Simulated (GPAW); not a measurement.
Records of electronic-structure calculations.

### Core-hole calculation of the Zn K edge in Al2ZnSe4 (I-4)

The structure is tetragonal, space group I-4 (No. 82). The conventional cell has a = 5.503 Å, b = 5.503 Å, c = 10.900 Å, α = 90.00°, β = 90.00°, γ = 90.00°. Se has 2 Al at 2.38 Å and 1 Zn at 2.44 Å nearest. Nearest to Zn lie 4 Se at 2.44 Å. Nearest to Al lie 4 Se at 2.38 Å. Al has 4 Se at 2.38 Å nearest. Farther neighbours and most contacts between anions are not listed.

```xyz
7
Lattice="-2.7515 2.7515 5.4500 2.7515 -2.7515 5.4500 2.7515 2.7515 -5.4500" Properties=species:S:1:pos:R:3 pbc="T T T"
Se    1.3758   -1.3207    4.0330
Se    1.3207    1.3758    6.8670
Se    1.3758    4.0722   -1.4170
Se    1.4308    1.3758    1.4170
Zn    0.0000    0.0000    0.0000
Al    0.0000    0.0000    5.4500
Al    0.0000    2.7515    2.7250
```

| Item | Value |
| --- | --- |
| method | X-ray absorption from dipole matrix elements to empty bands, plane-wave PAW LDA (and 1 further level or step) |
| program | GPAW 26.7.0 |
| settings of one run | absorber element Zn, edge K, core hole FCH, cutoff 430 eV, 4×4×4 k-mesh, smearing width 0.02 eV, charge keyword 0 e, hole distance 5.503 Å, k mesh spectrum 4×4×4, empty bands 101, core width tabulated 1.67 eV |
| cost | 9 runs, 18 min in all on 2 MPI ranks of Arm Neoverse V1, shared host (the runs of this entry) |
| notes | The script folds with a Gaussian, whereas the core hole’s own line is a Lorentzian, so the onset is too steep and the first peak too high. The holes are only 5.5 Å apart, so the shape is probably not converged with cell size; no larger cell was run here. The mesh is coarse (0.32 Å⁻¹ between points), so small maxima may be mesh ripples. The structure is a published determination, not relaxed. |
| absorber and edge | Zn K, atom 5 of the ground-state input (counted from 1) |
| surroundings | 4 Se at 2.44 Å (tetrahedral, site symmetry -4) |
| highest intensity below 24 eV | 4.6 eV above the zero, height 2.13 |
| photon energy of the zero, with the added terms | 9641.7 eV (raw 9672.5 eV; LDA puts this hole about 19 eV below PBE, itself good to a few eV) |

From V × 1 to V × 1.09 the nearest distance grows by 0.071 Å and the zero moves by -0.40 eV. Above their own zero, the maxima move from 4.6 to 4.6 eV, from 11.0 to 10.6 eV and from 18.6 to 18.0 eV. The Zn K edge of atom 5, with 4 Se at 2.44 Å (tetrahedral, site symmetry -4), has its highest intensity of the first 24 eV at 4.6 eV above the zero, near 9646 eV in photon energy (LDA puts this hole about 19 eV below PBE, itself good to a few eV), 2.1 times the mean level of the first 20 eV (Gaussian full width 1.67 eV up to 4 eV, rising linearly to 3.5 eV at 25 eV). At the Zn K edge of atom 5 polarisation matters most near 4.4 eV, where the curves differ by 0.6 on this scale.

[Logs are printed without paths, hosts, clocks, repeated set-up lines and the standing remarks that a program may print on its own settings, such as how far it seeks lower states.]

[Hosts, paths, dates, database ids (printed as entryN), source tags and the programs' standing remarks are cut or masked in the printed files.]

[Lists of maxima count a maximum above −3 eV only where it reaches 4 % of the highest in the window and stands out from its surroundings by 2 % of it (1.5 % where it reaches 55 %); shoulders and weaker maxima are passed over, and of the rest the first, up to two pre-edge ones and the few strongest are named.]
